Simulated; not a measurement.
**TiO2 (Rutile, P4_2/mnm): zone-centre modes against carrier density**

Aim: how far do free carriers move the optical modes of TiO2 (Rutile, P4_2/mnm)?

Method: DFT LDA, scalar-relativistic, plane waves, PAW; PAW set soft_1.

Report form: the programs' logs are mostly left out.

### Step 1. Starting point

It takes space group P4_2/mnm (No. 136, tetragonal). Conventional cell: a = 4.592 Å, b = 4.592 Å, c = 2.957 Å, α = 90.00°, β = 90.00°, γ = 90.00°. Nearest to O lie 3 Ti at 1.95 to 1.98 Å. Ti has 6 O at 1.95 to 1.98 Å nearest. Farther neighbours and most contacts between anions are not listed.

### Step 2. Bringing the structure to rest

Harmonic phonons are second derivatives at a point where the forces vanish, and they are wanted at zero stress, so atoms and cell are relaxed first.

Input file input.yaml:

```yaml
crystal:
  lattice:
    - [4.5922, 0.0, 0.0]
    - [0.0, 4.5922, 0.0]
    - [0.0, 0.0, 2.9574]
  atoms:
    - { symbol: O, position: [0.30496, 0.30496, 0.0] }
    - { symbol: O, position: [0.19504, 0.80496, 0.5] }
    - { symbol: O, position: [0.69504, 0.69504, 0.0] }
    - { symbol: O, position: [0.80496, 0.19504, 0.5] }
    - { symbol: Ti, position: [0.0, 0.0, 0.0] }
    - { symbol: Ti, position: [0.5, 0.5, 0.5] }
kpoints:
  mp_grid: { grid: [6, 6, 10] }
hamiltonian:
  xc: lda
  pseudopotentials: { kind: paw, paw: { folder: soft_1 }, xc_functional: pbe }
scf:
  occupations: { method: gaussian, width: 0.02 }
output:
  forces: true
  stress: true
  eigenvalues: true
relax:
  adjacent_minimum: "off"
  f_tol: 0.005
  max_steps: 80
  cell: { stress_tol: 0.05 }
```

Started as:

```sh
dft run input.yaml --threads 8 --pin off --max-ram 16384MiB --backend cpu --events-out ev --progress --plain --runs-dir out
```

Run time: 9.3 s. Hardware: 8 threads of Intel Xeon at 2.70GHz, shared host; peak memory 0.52 GiB.

Step by step:

| step | energy less that of the first step (eV) | largest force component (eV/Å) | pressure (GPa) | volume (Å³) |
| --- | --- | --- | --- | --- |
| 1 | 0.0000 | 0.0199 | -7.85 | 62.37 |
| 2 | -0.0524 | 0.0217 | -2.15 | 60.94 |
| 3 | -0.0581 | 0.0168 | 0.16 | 60.39 |
| 4 | -0.0580 | 0.0056 | 0.01 | 60.42 |
| 5 | -0.0581 | 0.0000 | 0.00 | 60.42 |
| 6* | -0.0517 | 0.0002 | -0.19 | 60.42 |
| 7 | -0.0519 | 0.0000 | 0.00 | 60.37 |
| 8* | -0.0517 | 0.0000 | 0.00 | 60.37 |

Relaxation steps marked * repeat the geometry before them on a plane-wave basis chosen anew for their cell, so energy and pressure can jump there.

The run keeps the 16 symmetry operations that it works with, so distortions that break them were not tested.

| conventional cell, symmetrised | before | after | change |
| --- | --- | --- | --- |
| a (Å) | 4.592 | 4.549 | -0.9 % |
| b (Å) | 4.592 | 4.549 | -0.9 % |
| c (Å) | 2.957 | 2.917 | -1.4 % |
| volume (Å³/atom) | 10.39 | 10.06 | -3.2 % |

Final coordinates:

```xyz
6
Lattice="4.5490 0.0000 0.0000 0.0000 4.5490 0.0000 0.0000 0.0000 2.9174" Properties=species:S:1:pos:R:3 pbc="T T T"
O     1.3826    1.3826    0.0000
O     0.8919    3.6571    1.4587
O     3.1663    3.1663    0.0000
O     3.6571    0.8919    1.4587
Ti    0.0000    0.0000    0.0000
Ti    2.2745    2.2745    1.4587
```

Numbers from this step:

| Property | Result |
| --- | --- |
| pressure | -0.004368 GPa |
| gap on the k-mesh | 1.862 eV |
| volume per atom | 10.06 Å³ |

In this step the volume went from 10.39 to 10.06 Å³/atom.

### Step 3. Tight relaxation

Phonons need small forces and stress, so the relaxation is finished with tight tolerances on 8×8×12 k points.

Input file input.yaml:

```yaml
crystal:
  lattice:
    - [4.5489690265, 0.0, 0.0]
    - [0.0, 4.5489690265, 0.0]
    - [0.0, 0.0, 2.9174440279]
  atoms:
    - { symbol: O, position: [0.3039442397, 0.3039442397, 0.0] }
    - { symbol: O, position: [0.1960557603, 0.8039442397, 0.5] }
    - { symbol: O, position: [0.6960557603, 0.6960557603, 0.0] }
    - { symbol: O, position: [0.8039442397, 0.1960557603, 0.5] }
    - { symbol: Ti, position: [0.0, 0.0, 0.0] }
    - { symbol: Ti, position: [0.5, 0.5, 0.5] }
kpoints:
  mp_grid: { grid: [8, 8, 12] }
hamiltonian:
  xc: lda
  pseudopotentials: { kind: paw, paw: { folder: soft_1 }, xc_functional: pbe }
scf:
  occupations: { method: fixed }
output:
  forces: true
  stress: true
  eigenvalues: true
relax:
  adjacent_minimum: "off"
  f_tol: 0.001
  max_steps: 60
  cell: { stress_tol: 0.01 }
```

It took 3.7 s on 8 threads; peak memory 0.55 GiB; 23 s of CPU time.

Little changed from the start: no atom moved by 0.005 Å and no cell edge by 0.1 %.

This step gave:

| Property | Result |
| --- | --- |
| pressure | -0.004923 GPa |

The largest force component left is 0.0097 meV/Å and the pressure is -0.005 GPa, within the tolerances set. The cell now holds 10.06 Å³/atom.

### Step 4. A member of the series: no carriers

The cell of the neutral crystal is kept with no carriers. The bands are sampled on 18×18×25 points with Fermi-Dirac filling of 0.03 eV.

Edit input.yaml of step 3 so:

```diff
@@ -13,3 +13,3 @@
 kpoints:
-  mp_grid: { grid: [8, 8, 12] }
+  mp_grid: { grid: [18, 18, 25] }
 hamiltonian:
@@ -18,3 +18,3 @@
 scf:
-  occupations: { method: fixed }
+  occupations: { method: fermi_dirac, width: 0.03 }
 output:
@@ -27,2 +27 @@
   max_steps: 60
-  cell: { stress_tol: 0.01 }
```

Elapsed: 17 s, on 8 threads; peak memory 1.2 GiB; 2 min of CPU time.

Hardly anything moved in the relaxation; the energy changed by under 0.2 meV an atom.

The largest force component left is 0.021 meV/Å.

### Step 5. Modes of this member: no carriers

Phonons follow from the second derivative of the energy, found here by linear response.

The zone-centre modes follow for no carriers.

Edit input.yaml of step 4 so:

```diff
@@ -20,8 +20,4 @@
 output:
-  forces: true
-  stress: true
   eigenvalues: true
-relax:
-  adjacent_minimum: "off"
-  f_tol: 0.001
-  max_steps: 60
+phonons:
+  method: dfpt
```

Elapsed: 4.9 min, on 8 threads; peak memory 11 GiB.

Numbers from this step:

```yaml
sum_rule_residual_before_enforcement: 4.43e-5 eV/Å²
point_group: 4/mmm
highest_optical_mode_at_the_zone_centre_no_lo_to_term: 817.9 cm⁻¹
lowest_optical_zone_centre_mode: 96.06 cm⁻¹
```

Without the LO-TO term. Patterns of degenerate modes are one choice out of their space. Modes at Γ, with each element's share of the kinetic energy:

| mode | frequency (cm⁻¹) | symmetry | O % | Ti % |
| --- | --- | --- | --- | --- |
| 1 | 0.0 | acoustic | 40 | 60 |
| 2 | 0.0 | acoustic | 40 | 60 |
| 3 | 0.0 | acoustic | 40 | 60 |
| 4 | 96.1 | B1u | 1 | 99 |
| 5 | 121.4 | A2u | 60 | 40 |
| 6 | 128.9 | Eu | 57 | 43 |
| 7 | 128.9 | Eu | 57 | 43 |
| 8 | 136.9 | B1g | 100 | 0 |
| 9 | 381.3 | Eu | 51 | 49 |
| 10 | 381.3 | Eu | 51 | 49 |
| 11 | 390.2 | B1u | 99 | 1 |
| 12 | 419.3 | A2g | 100 | 0 |
| 13 | 463.7 | Eg | 100 | 0 |
| 14 | 463.7 | Eg | 100 | 0 |
| 15 | 486.5 | Eu | 52 | 48 |
| 16 | 486.5 | Eu | 52 | 48 |
| 17 | 610.1 | A1g | 100 | 0 |
| 18 | 817.9 | B2g | 100 | 0 |

Displacements in mode 4 (96.1 cm⁻¹), the largest set to 1:
```
O1   0.00  0.00 -0.11
O2   0.00  0.00  0.11
O3   0.00  0.00 -0.11
O4   0.00  0.00  0.11
Ti5  0.00  0.00  1.00
Ti6  0.00  0.00 -1.00
```

Displacements in mode 8 (136.9 cm⁻¹), the largest set to 1:
```
O1  -1.00  1.00  0.00
O2   1.00  1.00  0.00
O3   1.00 -1.00  0.00
O4  -1.00 -1.00  0.00
Ti5  0.00  0.00  0.00
Ti6  0.00  0.00  0.00
```

Without the LO-TO term the lowest optical mode is real, 96.1 cm⁻¹, and the highest lies at 817.9 cm⁻¹.

### Step 6. Relaxation of a member: 15 × 10²⁰ holes per cm³

The cell of the neutral crystal is kept with 15 × 10²⁰ holes per cm³, balanced by a uniform background. The bands are sampled on 18×18×25 points with Fermi-Dirac filling of 0.03 eV.

Edit input.yaml of step 5 so:

```diff
@@ -12,2 +12,3 @@
     - { symbol: Ti, position: [0.5, 0.5, 0.5] }
+total_charge: 0.090557
 kpoints:
@@ -20,4 +21,8 @@
 output:
+  forces: true
+  stress: true
   eigenvalues: true
-phonons:
-  method: dfpt
+relax:
+  adjacent_minimum: "off"
+  f_tol: 0.001
+  max_steps: 60
```

Elapsed: 38 s, on 8 threads; peak memory 1.2 GiB; 4.4 min of CPU time.

Hardly anything moved in the relaxation; the energy changed by under 0.2 meV an atom.

The largest force component left is 0.040 meV/Å.

### Step 7. Modes of this member: 15 × 10²⁰ holes per cm³

The zone-centre modes follow for 15 × 10²⁰ holes per cm³.

input.yaml, the sections that differ from step 6:

```yaml
crystal:
  lattice:
    - [4.5489690265, 0.0, 0.0]
    - [0.0, 4.5489690265, 0.0]
    - [0.0, 0.0, 2.9174440279]
  atoms:
    - { symbol: O, position: [0.3035475455, 0.3035475455, 0.0] }
    - { symbol: O, position: [0.1964524545, 0.8035475455, 0.5] }
    - { symbol: O, position: [0.6964524545, 0.6964524545, 0.0] }
    - { symbol: O, position: [0.8035475455, 0.1964524545, 0.5] }
    - { symbol: Ti, position: [0.0, 0.0, 0.0] }
    - { symbol: Ti, position: [0.5, 0.5, 0.5] }
output:
  eigenvalues: true
phonons:
  method: dfpt
# total_charge, kpoints, hamiltonian, scf: as in step 6
# relax: removed
```

The job ended after 4.6 min (8 threads; peak memory 11 GiB).

Numbers from this step:

```
sum-rule residual before enforcement                    : 3.37e-5 eV/Å²
highest optical mode at the zone centre (no LO-TO term) : 814.9 cm⁻¹
lowest optical zone-centre mode                         : 104.1 cm⁻¹
```

Without the LO-TO term. Patterns of degenerate modes are one choice out of their space. Modes at Γ, with each element's share of the kinetic energy:

| mode | frequency (cm⁻¹) | symmetry | O % | Ti % |
| --- | --- | --- | --- | --- |
| 1 | 0.0 | acoustic | 40 | 60 |
| 2 | 0.0 | acoustic | 40 | 60 |
| 3 | 0.0 | acoustic | 40 | 60 |
| 4 | 104.1 | B1u | 1 | 99 |
| 5 | 134.3 | Eu | 58 | 42 |
| 6 | 134.3 | Eu | 58 | 42 |
| 7 | 142.4 | A2u | 60 | 40 |
| 8 | 147.0 | B1g | 100 | 0 |
| 9 | 376.2 | Eu | 41 | 59 |
| 10 | 376.2 | Eu | 41 | 59 |
| 11 | 386.1 | B1u | 99 | 1 |
| 12 | 417.2 | A2g | 100 | 0 |
| 13 | 463.2 | Eg | 100 | 0 |
| 14 | 463.2 | Eg | 100 | 0 |
| 15 | 466.1 | Eu | 61 | 39 |
| 16 | 466.1 | Eu | 61 | 39 |
| 17 | 611.5 | A1g | 100 | 0 |
| 18 | 814.9 | B2g | 100 | 0 |

Without the LO-TO term the lowest optical mode is real, 104 cm⁻¹, and the highest lies at 814.9 cm⁻¹.

### Step 8. A check on a coarser mesh: 2 × 10²⁰ holes per cm³

To see what the mesh is worth, the run for 2 × 10²⁰ holes per cm³ is repeated on 14×14×20 points.

input.yaml, the sections that differ from step 7:

```yaml
crystal:
  lattice:
    - [4.5489690265, 0.0, 0.0]
    - [0.0, 4.5489690265, 0.0]
    - [0.0, 0.0, 2.9174440279]
  atoms:
    - { symbol: O, position: [0.3038823368, 0.3038823368, 0.0] }
    - { symbol: O, position: [0.1961176632, 0.8038823368, 0.5] }
    - { symbol: O, position: [0.6961176632, 0.6961176632, 0.0] }
    - { symbol: O, position: [0.8038823368, 0.1961176632, 0.5] }
    - { symbol: Ti, position: [0.0, 0.0, 0.0] }
    - { symbol: Ti, position: [0.5, 0.5, 0.5] }
total_charge: 0.012074
kpoints:
  mp_grid: { grid: [14, 14, 20] }
# hamiltonian, scf, output, phonons: as in step 7
```

Run time: 2.5 min. Hardware: 8 threads; peak memory 6.5 GiB.

This step gave:

* sum-rule residual before enforcement: 2.62e-5 eV/Å²
* highest optical mode at the zone centre (no LO-TO term): 817.5 cm⁻¹
* lowest optical zone-centre mode: 97.09 cm⁻¹

The highest mode comes at 817.5 cm⁻¹, against 817.5 cm⁻¹ on 18×18×25 points.

### Step 9. A check on a coarser mesh: 10 × 10²⁰ holes per cm³

To see what the mesh is worth, the run for 10 × 10²⁰ holes per cm³ is repeated on 14×14×20 points.

input.yaml, the sections that differ from step 8:

```yaml
crystal:
  lattice:
    - [4.5489690265, 0.0, 0.0]
    - [0.0, 4.5489690265, 0.0]
    - [0.0, 0.0, 2.9174440279]
  atoms:
    - { symbol: O, position: [0.3036667736, 0.3036667736, 0.0] }
    - { symbol: O, position: [0.1963332264, 0.8036667736, 0.5] }
    - { symbol: O, position: [0.6963332264, 0.6963332264, 0.0] }
    - { symbol: O, position: [0.8036667736, 0.1963332264, 0.5] }
    - { symbol: Ti, position: [0.0, 0.0, 0.0] }
    - { symbol: Ti, position: [0.5, 0.5, 0.5] }
total_charge: 0.060371
# kpoints, hamiltonian, scf, output, phonons: as in step 8
```

Wall time 2.3 min (8 threads); peak memory 6.5 GiB.

This step gave:

| Item | Value |
| --- | --- |
| sum-rule residual before enforcement | 2.39e-5 eV/Å² |
| highest optical mode at the zone centre (no LO-TO term) | 815.9 cm⁻¹ |
| lowest optical zone-centre mode | 101.4 cm⁻¹ |

The highest mode comes at 815.9 cm⁻¹, against 815.9 cm⁻¹ on 18×18×25 points.

### Step 10. The series together

The members are set side by side, also those not shown above.

Electrons count positive and holes negative; without the LO-TO term; modes are tracked from the neutral crystal by their patterns, and those within 0.3 cm⁻¹ of each other stand once; the 10 lowest of 11 levels; the cell of the neutral crystal is kept and the atoms are relaxed where symmetry leaves them free; all runs use 18×18×25 k points and Fermi-Dirac smearing of 0.03 eV. Optical modes along the series:

| carriers (10²⁰ cm⁻³) | mode 4 B1u (cm⁻¹) | mode 5 A2u (cm⁻¹) | mode 6 Eu (cm⁻¹) | mode 8 B1g (cm⁻¹) | mode 9 Eu (cm⁻¹) | mode 11 B1u (cm⁻¹) | mode 12 A2g (cm⁻¹) | mode 13 Eg (cm⁻¹) | mode 15 Eu (cm⁻¹) | mode 17 A1g (cm⁻¹) |
| --- | --- | --- | --- | --- | --- | --- | --- | --- | --- | --- |
| -15 | 104.1 | 142.4 | 134.3 | 147 | 376.2 | 386.1 | 417.2 | 463.2 | 466.1 | 611.5 |
| -10 | 101.4 | 135.5 | 131.7 | 144.3 | 377.8 | 387.5 | 418.2 | 463.5 | 471.8 | 611 |
| -6 | 99.23 | 129.9 | 130 | 141.7 | 379.1 | 388.6 | 418.8 | 463.6 | 477 | 610.6 |
| -4 | 98.15 | 127 | 129.4 | 140.3 | 379.7 | 389.2 | 419.1 | 463.7 | 479.9 | 610.5 |
| -2 | 97.08 | 124.2 | 129 | 138.7 | 380.5 | 389.7 | 419.2 | 463.7 | 483 | 610.3 |
| -1 | 96.56 | 122.8 | 128.9 | 137.8 | 380.9 | 390 | 419.3 | 463.7 | 484.7 | 610.2 |
| 0 | 96.06 | 121.4 | 128.9 | 136.9 | 381.3 | 390.2 | 419.3 | 463.7 | 486.5 | 610.1 |

### Step 11. What came out

```json
{
 "members": "7",
 "mode that changes most, in cm⁻¹": "mode 5 A2u",
 "its frequency without carriers": "121.42 cm⁻¹",
 "its frequency at -15 × 10²⁰ cm⁻³": "142.40 cm⁻¹"
}
```

In words: At 15 × 10²⁰ holes per cm³ the largest change in cm⁻¹ is that of mode 5 A2u, +20.98 cm⁻¹ from 121.42 cm⁻¹. At 2 and 10 × 10²⁰ cm⁻³ the coarser mesh moves the optical modes by up to 0.04 cm⁻¹, a measure of the error left by the mesh there. The response is adiabatic: the carriers follow the ions at once. Where they cannot, as for a zone-centre mode faster than their scattering, measured shifts differ, and line shapes are not given here. The background stands for dopants without their size, scattering or local bonds, and the cell is that of the neutral crystal, although carriers also change the volume at rest, which would shift the modes as well. In a polar crystal the carriers also screen the field of the longitudinal modes, often the largest effect; only modes without that field are treated here. These are harmonic frequencies of a static lattice, with warm electrons: anharmonic shifts, linewidths and thermal expansion are left out. The PAW files were made for PBE; the program adapts parts of them to the functional of the run, but their partial waves stay those of PBE, an approximation that was not tested in this session. Only the zone centre was solved, so an instability at another wavevector cannot show here.

[Logs are printed without paths, hosts, clocks, repeated set-up lines and the standing remarks that a program may print on its own settings, such as how far it seeks lower states.]

[Hosts, paths, dates, database ids (printed as entryN), source tags and the programs' standing remarks are cut or masked in the printed files.]
